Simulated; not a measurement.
# Do the potentials matter for GW? GeS (Pnma) at Γ

How far do the atomic datasets move the G0W0 levels of GeS (Pnma)?

Method: G0W0 on PBE, plane waves, several kinds of atomic data.

## (1) Starting point

The structure is orthorhombic, space group Pnma (No. 62). The conventional cell has a = 10.481 Å, b = 3.646 Å, c = 4.299 Å, α = 90.00°, β = 90.00°, γ = 90.00°. Nearest to Ge lie 3 S at 2.44 to 2.45 Å. S has 3 Ge at 2.44 to 2.45 Å nearest. Farther neighbours and most contacts between anions are not listed.

The cell and positions come from the Crystallography Open Database and are kept as given unless a step says otherwise.

## (2) PAW set soft_1 data

Now the one-shot GW correction: screening in the RPA, then the self-energy of the levels asked for. This step takes PAW set soft_1 files.

This step: G0W0 on PBE, plane waves, PAW; PAW set soft_1.

The input, input.yaml:

```yaml
crystal:
  lattice:
    - [10.481, 0.0, 0.0]
    - [0.0, 3.646, 0.0]
    - [0.0, 0.0, 4.299]
  atoms:
    - { symbol: Ge, position: [0.1221, 0.25, 0.1277] }
    - { symbol: Ge, position: [0.3779, 0.75, 0.6277] }
    - { symbol: Ge, position: [0.6221, 0.25, 0.3723] }
    - { symbol: Ge, position: [0.8779, 0.75, 0.8723] }
    - { symbol: S, position: [0.8495, 0.25, 0.5023] }
    - { symbol: S, position: [0.6505, 0.75, 0.0023] }
    - { symbol: S, position: [0.3495, 0.25, 0.9977] }
    - { symbol: S, position: [0.1505, 0.75, 0.4977] }
kpoints:
  mp_grid: { grid: [2, 4, 2] }
hamiltonian:
  xc: pbe
  pseudopotentials: { kind: paw, paw: { folder: soft_1 } }
scf:
  occupations: { method: fixed }
gw:
  n_empty_bands: 685
  ecut_chi: 150.0
  qp_bands: [v6, c3]
  qp_kpoints: [[0, 0, 0]]
  screening: { model: contour_deformation }
```

On the command line:

```console
$ dft run input.yaml --threads 3 --pin off --max-ram 92160MiB --backend cuda --events-out ev --progress --plain --runs-dir out --devices 1 --max-vram 13GiB
```

Numbers of over 12 decimals in the logs are rounded to 6 here.

The log of the run:

```text
GPUs: using 1 of 1 available (devices: 1).
Engine: dft, x86_64-unknown-linux-gnu
Pseudopotentials: kind: paw
Pseudopotential: Ge, paw, valence charge 14, recommended cutoff 420 eV (normal), soft_1/Ge.paw
Pseudopotential: S, paw, valence charge 6, recommended cutoff 420 eV (normal), soft_1/S.paw
Functional definition: PBE
  parameter kappa = 0.804
  parameter beta = 0.066725
  exchange = pbe_x(kappa = kappa, mu = beta*pi^2/3)
  correlation = pbe_c(beta = beta)
device memory: the entry about to start is reckoned to put 2.4 GiB on a device that reports 40.5 GiB free (of which the cap on the GPU budget leaves the run 13.0 GiB)
GPU FFT provider: cuFFT
GPU libraries: cuBLAS 13.8.2, cuFFT 12.4.0, cuSOLVER 12.3.4
Crystal: 8 atoms, lattice volume = 164.281 Å³
Basis set: ecut = 420 eV, 3225 PW (Γ)
Bands: 48, of which v1, the nominal top of the filled ones, is band 40 counted from 1 (39 counted from 0)
Symmetry: 8 space group operations
Space group: Pnma (ITA 62), of the structure as read, at distance tolerance 5.5e-5 Å
k-points: 12 of 16
Non-local potential: Ge, projectors of the file, l = 0: 2, l = 1: 2, l = 2: 3, l = 3: 1
Non-local potential: S, projectors of the file, l = 0: 2, l = 1: 2, l = 2: 1
PAW form: soft (Blöchl's): semilocal exchange-correlation on the pseudo side does not see the compensation charge
PAW one-centre angular grid: Ge, 590 points (default); XC on 64 Gauss nodes
PAW one-centre angular grid: S, 110 points (default); XC on 64 Gauss nodes
Initial density: superposition of atomic densities (chi_scale 0.1, normalization cell, long waves kept (reshape's long-wave potential 0.02 eV rms))
Initial wavefunctions: pseudopotential atomic-orbital guess
GPU buffer pool allocated for 54000 grid points (all kernels)
GPU transforms: local potential and band sums: pruned to the plane-wave sphere, on 72×25×30
Functional: x = pbe(κ = 0.804, μ = 0.219515), c = pbe(β = 0.066725)
SCF iter   1: F=—  HF=-20790.540773 eV  |F-HF|=—  |Δ(HF+E_count)|=         —  Δρ=2.97e-2  dr2=1.18e0  ethr=3.10e-3  ⟨swp⟩=5.0  Hψ=1979  notcnv=0  defer=58
preconditioner: auto → Resta (q_TF=auto, 2.420 Å⁻¹)  ε∞=3.0  [insulator: Δε(μ)=1.199 eV  Ē_g=18.544 eV  n_scr=44 (ndim 8)  ℏωp=25.9 eV  f_vac=0.000  ε∞_Penn≈3.0]
SCF iter   2: F=—  HF=-20790.322818 eV  |F-HF|=—  |Δ(HF+E_count)|=   2.18e-1  Δρ=1.55e-2  dr2=3.05e-1  ethr=1.48e-3  ⟨swp⟩=2.0  Hψ=704  notcnv=0  defer=64
SCF iter   3: F=—  HF=-20790.291543 eV  |F-HF|=—  |Δ(HF+E_count)|=   3.13e-2  Δρ=2.64e-3  dr2=9.64e-3  ethr=3.82e-4  ⟨swp⟩=3.1  Hψ=1050  notcnv=0  defer=66
SCF iter   4: F=—  HF=-20790.288618 eV  |F-HF|=—  |Δ(HF+E_count)|=   2.93e-3  Δρ=1.06e-3  dr2=1.60e-3  ethr=1.20e-5  ⟨swp⟩=2.8  Hψ=1066  notcnv=0  defer=68
SCF iter   5: F=—  HF=-20790.289123 eV  |F-HF|=—  |Δ(HF+E_count)|=   5.05e-4  Δρ=3.20e-4  dr2=1.56e-4  ethr=2.00e-6  ⟨swp⟩=2.0  Hψ=1044  notcnv=0  defer=68
SCF iter   6: F=—  HF=-20790.289237 eV  |F-HF|=—  |Δ(HF+E_count)|=   1.13e-4  Δρ=1.14e-4  dr2=1.87e-5  ethr=1.96e-7  ⟨swp⟩=2.8  Hψ=956  notcnv=0  defer=61
SCF iter   7: F=—  HF=-20790.289257 eV  |F-HF|=—  |Δ(HF+E_count)|=   2.07e-5  Δρ=2.72e-5  dr2=1.44e-6  ethr=2.34e-8  ⟨swp⟩=2.0  Hψ=816  notcnv=0  defer=45
SCF iter   8: F=-20790.289258 eV  HF=-20790.289258 eV  |F-HF|=5.31e-8  |Δ(HF+E_count)|=   1.08e-6  Δρ=6.49e-6  dr2=5.79e-8  ethr=1.25e-10  ⟨swp⟩=9.8  Hψ=2432  notcnv=0
SCF 1 converged in 8 iterations: F = -20790.289258 eV  dr2 = 5.79e-8
[...]
device memory: the entry about to start is reckoned to put 2.9 GiB (of the 3.0 GiB reckoned in all, the device holds 0.1 GiB already) on a device that reports 37.8 GiB free (of which the cap on the GPU budget leaves the run 13.0 GiB)
NSCF: frozen V_eff on 12 k-points
[...]
device memory: the entry about to start is reckoned to put 6.3 GiB on a device that reports 37.9 GiB free (of which the cap on the GPU budget leaves the run 13.0 GiB)
NSCF: frozen V_eff on 12 k-points
G₀W₀ screening: q 1/12
[... further progress lines ...]
SCF converged after 8 iterations
Free energy (F): -20790.289258 eV
Harris-Foulkes:  -20790.289258 eV  (|F-HF|=5.31e-8)
Internal energy: -20790.289258 eV  (E = F + TS)
E sigma→0 (E₀):  -20790.289258 eV
Fermi energy:    7.548599 eV
--- Per-component energies (eV) ---
  E_band       = -601.244264
  E_kinetic    = 786.923394
  E_local      = -9395.922306  (includes V_loc(G=0)·N_el)
  E_nonlocal   = 990.532340
  E_hartree    = 4385.187097
  E_xc         = -643.474002
  E_vxc        = -591.492438  (∫ρ·V_xc dr)
  E_paw        = -10463.459313  (= ΣΔE_a)
  E_vpaw       = -1161.653277  (= ΣTr[D̂ρ^β])
  E_aug_tail   = 0.000069  (compensation charges beyond the density's cutoff)
  E_ewald      = -6450.076537
  E_smearing   = -0.000000  (= −TS)
  E_closure    = 0.000000  (closes the sum)
  Σ components = -20790.289258   (vs F -20790.289258, Δ=0.00e0)
--- Band table (eV; the first three rows and the last of 12) ---
  k-point 0: bands = [... 36 lower, 5.8854, 6.6963, 6.7074, 7.5486, 8.6742, 10.1255, 10.3337, 10.6010, ... 4 higher]
  k-point 1: bands = [... 36 lower, 6.5948, 6.5948, 7.3651, 7.3651, 9.2821, 9.2821, 10.1513, 10.1513, ... 4 higher]
  k-point 2: bands = [... 36 lower, 5.6893, 6.7473, 6.9584, 7.2044, 9.0943, 9.1340, 9.9026, 10.5354, ... 4 higher]
  k-point 11: bands = [... 36 lower, 6.1103, 6.1103, 6.1103, 6.1103, 10.3904, 10.3904, 10.3904, 10.3904, ... 4 higher]
--- G₀W₀: contour deformation, 7 samples at zero and on the imaginary axis and 1 off it, 16 q-points, 685 empty bands' worth ---
  eigenvalues of the whole cell's RPA ε∞ on this k-mesh (on a slab, of 1 + 4πα/V) = 11.1241, 12.1014, 16.3394; static W/v taken at q = 0 is 0.086594
  bands read: the sum over 725 bands ends inside a degenerate multiplet in 10 slots, whose members it reads at an even weight; the widest, k=10: bands 725 to 728 (counted from 1) at 1/4 each
    ik  band        ε_KS         Σx   Σc(E_QP)       V_xc       Z   E_QP_lin       E_QP  E_QP is
     0    35      5.3393   -17.8235     2.2966   -14.9873  0.7236     4.7916     4.7999  root
     0    36      5.4837   -17.3079     2.3046   -14.4633  0.7212     4.9357     4.9439  root
     0    37      5.8854   -18.2649     2.1023   -15.6367  0.7326     5.3533     5.3596  root
     0    38      6.6963   -16.5275     1.3570   -14.6518  0.7430     6.1724     6.1776  root
     0    39      6.7074   -16.8732     1.7807   -14.5696  0.7326     6.1778     6.1846  root
     0    40      7.5486   -17.0175     1.0993   -15.4674  0.7461     7.0948     7.0979  root
     0    41      8.6742    -8.5895    -3.5892   -12.1713  0.7747     8.6668     8.6668  root
     0    42     10.1255    -7.7674    -4.2002   -11.9691  0.7604    10.1271    10.1271  root
     0    43     10.3337    -7.8701    -4.3969   -12.3191  0.7610    10.3860    10.3859  root
```

Elapsed: 22 s, on 1 × NVIDIA H100 80GB HBM3 (shared by 6 runs) with 3 threads of AMD EPYC 7R13 (Zen 3), shared host; peak memory 1.9 GiB; 40 s of CPU time.

Reading the cycles: dr2 is the Hartree energy of the density residual (eV), the measure of convergence; HF is the Harris–Foulkes estimate of the energy, which meets the free energy F at convergence.

This step gave:

| Quantity | Value |
| --- | --- |
| bands summed | 725 |
| RPA ε∞ on this mesh (eigenvalues) | 11.12, 12.10, 16.34 |
| plane waves in the screening matrix | 695 |
| q-points in the mesh | 16 |
| least direct G0W0 gap on the computed points | 1.569 eV |

## (3) Hard PAW data

This step: G0W0 on PBE, plane waves, PAW.

Changes to input.yaml since step 2:

```diff
@@ -18,3 +18,3 @@
   xc: pbe
-  pseudopotentials: { kind: paw, paw: { folder: soft_1 } }
+  pseudopotentials: { kind: paw, source: dft }
 scf:
```

The log of the run:

```text
GPUs: using 1 of 1 available (devices: 1).
[...]
GPU FFT provider: cuFFT
GPU libraries: cuBLAS 13.8.2, cuFFT 12.4.0, cuSOLVER 12.3.4
Crystal: 8 atoms, lattice volume = 164.281 Å³
Basis set: ecut = 820 eV, 8781 PW (Γ)
Bands: 48, of which v1, the nominal top of the filled ones, is band 40 counted from 1 (39 counted from 0)
Symmetry: 8 space group operations
[...]
k-points: 12 of 16
[...]
GPU buffer pool allocated for 216000 grid points (all kernels)
[...]
SCF iter   1: F=—  HF=-20807.206060 eV  |F-HF|=—  |Δ(HF+E_count)|=         —  Δρ=2.81e-2  dr2=1.16e0  ethr=3.10e-3  ⟨swp⟩=7.1  Hψ=2302  notcnv=0  defer=65
[...]
SCF iter   8: F=-20806.972544 eV  HF=-20806.972544 eV  |F-HF|=2.18e-8  |Δ(HF+E_count)|=   2.07e-8  Δρ=5.73e-6  dr2=4.45e-8  ethr=1.25e-10  ⟨swp⟩=17.1  Hψ=3847  notcnv=0
SCF 1 converged in 8 iterations: F = -20806.972544 eV  dr2 = 4.45e-8
[...]
NSCF: frozen V_eff on 12 k-points
[...]
G₀W₀ screening: q 1/12
[... further progress lines ...]
SCF converged after 8 iterations
Free energy (F): -20806.972544 eV
[...]
Internal energy: -20806.972544 eV  (E = F + TS)
E sigma→0 (E₀):  -20806.972544 eV
Fermi energy:    8.329190 eV
[...]
--- Band table (eV; the first three rows and the last of 12) ---
  k-point 0: bands = [... 36 lower, 6.6647, 7.4770, 7.4876, 8.3292, 9.4553, 10.9060, 11.1144, 11.3830, ... 4 higher]
  k-point 1: bands = [... 36 lower, 7.3752, 7.3752, 8.1458, 8.1458, 10.0632, 10.0632, 10.9322, 10.9322, ... 4 higher]
  k-point 2: bands = [... 36 lower, 6.4690, 7.5275, 7.7387, 7.9852, 9.8752, 9.9152, 10.6842, 11.3163, ... 4 higher]
  k-point 11: bands = [... 36 lower, 6.8905, 6.8905, 6.8905, 6.8905, 11.1713, 11.1713, 11.1713, 11.1713, ... 4 higher]
[...]
0    35      6.1186   -17.8229     2.3044   -14.9875  0.7237     5.5797     5.5877  root
     0    36      6.2636   -17.3074     2.3127   -14.4632  0.7212     5.7243     5.7322  root
     0    37      6.6647   -18.2677     2.1119   -15.6398  0.7327     6.1427     6.1487  root
     0    38      7.4770   -16.5316     1.3708   -14.6553  0.7430     6.9666     6.9715  root
     0    39      7.4876   -16.8777     1.7917   -14.5737  0.7326     6.9688     6.9753  root
     0    40      8.3292   -17.0252     1.1145   -15.4741  0.7462     7.8896     7.8925  root
     0    41      9.4553    -8.5890    -3.5903   -12.1713  0.7746     9.4473     9.4473  root
     0    42     10.9060    -7.7732    -4.2022   -11.9756  0.7603    10.9061    10.9062  root
     0    43     11.1144    -7.8789    -4.3963   -12.3274  0.7609    11.1668    11.1667  root
```

Elapsed: 35 s, on 1 × NVIDIA H100 80GB HBM3 (shared by 6 runs) with 3 threads; peak memory 2.9 GiB.

Numbers from this step:

- bands summed: 725
- RPA ε∞ on this mesh (eigenvalues): 11.12, 12.10, 16.33
- plane waves in the screening matrix: 695
- q-points in the mesh: 16
- least direct G0W0 gap on the computed points: 1.555 eV

## (4) Norm-conserving data

This step: G0W0 on PBE, plane waves, norm-conserving pseudopotentials.

Changes to input.yaml since step 3:

```diff
@@ -18,3 +18,3 @@
   xc: pbe
-  pseudopotentials: { kind: paw, source: dft }
+  pseudopotentials: { kind: nc }
 scf:
```

The log of the run:

```text
GPUs: using 1 of 1 available (devices: 1).
[...]
GPU FFT provider: cuFFT
GPU libraries: cuBLAS 13.8.2, cuFFT 12.4.0, cuSOLVER 12.3.4
Crystal: 8 atoms, lattice volume = 164.281 Å³
Basis set: ecut = 1061.244064 eV, 12879 PW (Γ)
Bands: 48, of which v1, the nominal top of the filled ones, is band 40 counted from 1 (39 counted from 0)
Symmetry: 8 space group operations
[...]
k-points: 12 of 16
[...]
0    38      7.2540   -16.5181     1.3691   -14.6548  0.7429     6.7550     6.7597  root
     0    39      7.2637   -16.8673     1.7922   -14.5717  0.7325     6.7540     6.7603  root
     0    40      8.1064   -17.0200     1.1141   -15.4807  0.7460     7.6785     7.6812  root
     0    41      9.2266    -8.5856    -3.5875   -12.1727  0.7746     9.2262     9.2262  root
     0    42     10.6886    -7.7802    -4.2050   -11.9923  0.7602    10.6957    10.6957  root
     0    43     10.9013    -7.8823    -4.3979   -12.3405  0.7609    10.9616    10.9615  root
[key lines of the parts left out:]
SCF converged after 8 iterations
Free energy (F): -10921.982849 eV
Fermi energy:    8.106357 eV
```

Elapsed: 36 s, on 1 × NVIDIA H100 80GB HBM3 (shared by 6 runs) with 3 threads; peak memory 3.6 GiB; 60 s of CPU time.

Numbers from this step:

```
bands summed                                 : 725
RPA ε∞ on this mesh (eigenvalues)            : 11.14, 12.13, 16.42
plane waves in the screening matrix          : 695
least direct G0W0 gap on the computed points : 1.545 eV
```

## (5) All-electron data

This step: G0W0 on PBE, plane waves, all-electron datasets made for the crystal.

Changes to input.yaml since step 4:

```diff
@@ -18,3 +18,3 @@
   xc: pbe
-  pseudopotentials: { kind: nc }
+  pseudopotentials: { kind: all_electron }
 scf:
```

The log of the run:

```text
GPUs: using 1 of 1 available (devices: 1).
[...]
GPU FFT provider: cuFFT
GPU libraries: cuBLAS 13.8.2, cuFFT 12.4.0, cuSOLVER 12.3.4
Crystal: 8 atoms, lattice volume = 164.281 Å³
Basis set: ecut = 2805 eV, 55485 PW (Γ), exchange–correlation on 384×128×150 points (8 copies of the dense FFT grid, shifted against one another)
Bands: 116, of which v1, the nominal top of the filled ones, is band 96 counted from 1 (95 counted from 0)
[...]
0    94      9.0558   -16.5304     1.3561   -14.6579  0.7437     8.5343     8.5395  root
     0    95      9.0656   -16.8809     1.7766   -14.5788  0.7333     8.5332     8.5402  root
     0    96      9.9068   -17.0236     1.0976   -15.4752  0.7469     9.4528     9.4560  root
     0    97     11.0348    -8.5876    -3.5898   -12.1740  0.7751    11.0315    11.0315  root
     0    98     12.4866    -7.7650    -4.2069   -11.9711  0.7608    12.4858    12.4858  root
     0    99     12.6954    -7.8669    -4.4029   -12.3199  0.7614    12.7456    12.7456  root
[key lines of the parts left out:]
SCF converged after 8 iterations
Free energy (F): -271918.005922 eV
Fermi energy:    9.906774 eV
```

Elapsed: 4.7 min, on 1 × NVIDIA H100 80GB HBM3 (shared by 6 runs) with 3 threads; peak memory 13 GiB.

This step gave:

| Item | Value |
| --- | --- |
| bands summed | 781 |
| RPA ε∞ on this mesh (eigenvalues) | 11.12, 12.10, 16.31 |
| plane waves in the screening matrix | 695 |
| least direct G0W0 gap on the computed points | 1.576 eV |

## (6) The levels at Γ

PBE levels at Γ, in eV from the top filled level at Γ, which need not be the valence top:

| band | PAW set soft_1 | hard PAW | norm-conserving | all-electron |
| --- | --- | --- | --- | --- |
| v6 | -2.209 | -2.211 | -2.206 | -2.208 |
| v5 | -2.065 | -2.066 | -2.065 | -2.064 |
| v4 | -1.663 | -1.665 | -1.659 | -1.662 |
| v3 | -0.852 | -0.852 | -0.852 | -0.851 |
| v2 | -0.841 | -0.842 | -0.843 | -0.841 |
| v1 | 0.000 | 0.000 | 0.000 | 0.000 |
| c1 | 1.126 | 1.126 | 1.120 | 1.128 |
| c2 | 2.577 | 2.577 | 2.582 | 2.580 |
| c3 | 2.785 | 2.785 | 2.795 | 2.789 |

G0W0 levels at Γ, in eV from the top filled level at Γ, which need not be the valence top:

| band | PAW set soft_1 | hard PAW | norm-conserving | all-electron |
| --- | --- | --- | --- | --- |
| v6 | -2.298 | -2.305 | -2.303 | -2.302 |
| v5 | -2.154 | -2.160 | -2.163 | -2.159 |
| v4 | -1.738 | -1.744 | -1.741 | -1.744 |
| v3 | -0.920 | -0.921 | -0.921 | -0.916 |
| v2 | -0.913 | -0.917 | -0.921 | -0.916 |
| v1 | 0.000 | 0.000 | 0.000 | 0.000 |
| c1 | 1.569 | 1.555 | 1.545 | 1.575 |
| c2 | 3.029 | 3.014 | 3.015 | 3.030 |
| c3 | 3.288 | 3.274 | 3.280 | 3.290 |

Times are wall times on 1 × NVIDIA H100 80GB HBM3 (shared by 6 runs) with 3 threads of AMD EPYC 7R13 (Zen 3), shared host, good to a factor of about two.

| data | cutoff (eV) | plane waves | electrons | time | host memory (GiB) |
| --- | --- | --- | --- | --- | --- |
| PAW set soft_1 | 420 | 3225 | 80.0 | 22 s | 1.9 |
| hard PAW | 820 | 8781 | 80.0 | 35 s | 2.9 |
| norm-conserving | 1061 | 12879 | 80.0 | 36 s | 3.6 |
| all-electron | 2805 | 55485 | 192.0 | 4.7 min | 13 |

## (7) Results

- PAW set soft_1: direct gap at Γ 1.57 eV (start 1.13 eV)
- hard PAW: direct gap at Γ 1.55 eV (start 1.13 eV)
- norm-conserving: direct gap at Γ 1.55 eV (start 1.12 eV)
- all-electron: direct gap at Γ 1.58 eV (start 1.13 eV)
- settings: 2×4×2 mesh, 685 empty bands, screening to 150 eV

What this shows: Against the all-electron run, the direct G0W0 gap at Γ differs by −0.01 eV (PAW set soft_1), −0.02 eV (hard PAW) and −0.03 eV (norm-conserving), and the starting gap by −0.002, −0.002 and −0.01 eV. The largest difference in any level is −0.03 eV, for c1 on norm-conserving data. All runs share mesh, empty bands and screening cutoff, which are modest; harder data converge more slowly in bands, so part of the differences is basis error. The many-body steps are scalar-relativistic: spin-orbit coupling is not in them.

[Paths, hosts, dates, memory and timing lines, banners, echoed tables and standing remarks are left out of the program output.]

[Logs are printed without paths, hosts, clocks, repeated set-up lines and the standing remarks that a program may print on its own settings, such as how far it seeks lower states.]

[Runs of the session that timed out or met a known fault of the program may be left out.]

[Cells called generated may have been cut or substituted from an entry of the Crystallography Open Database or the Materials Project.]

[Hosts, paths, dates, database ids (printed as entryN), source tags and the programs' standing remarks are cut or masked in the printed files.]
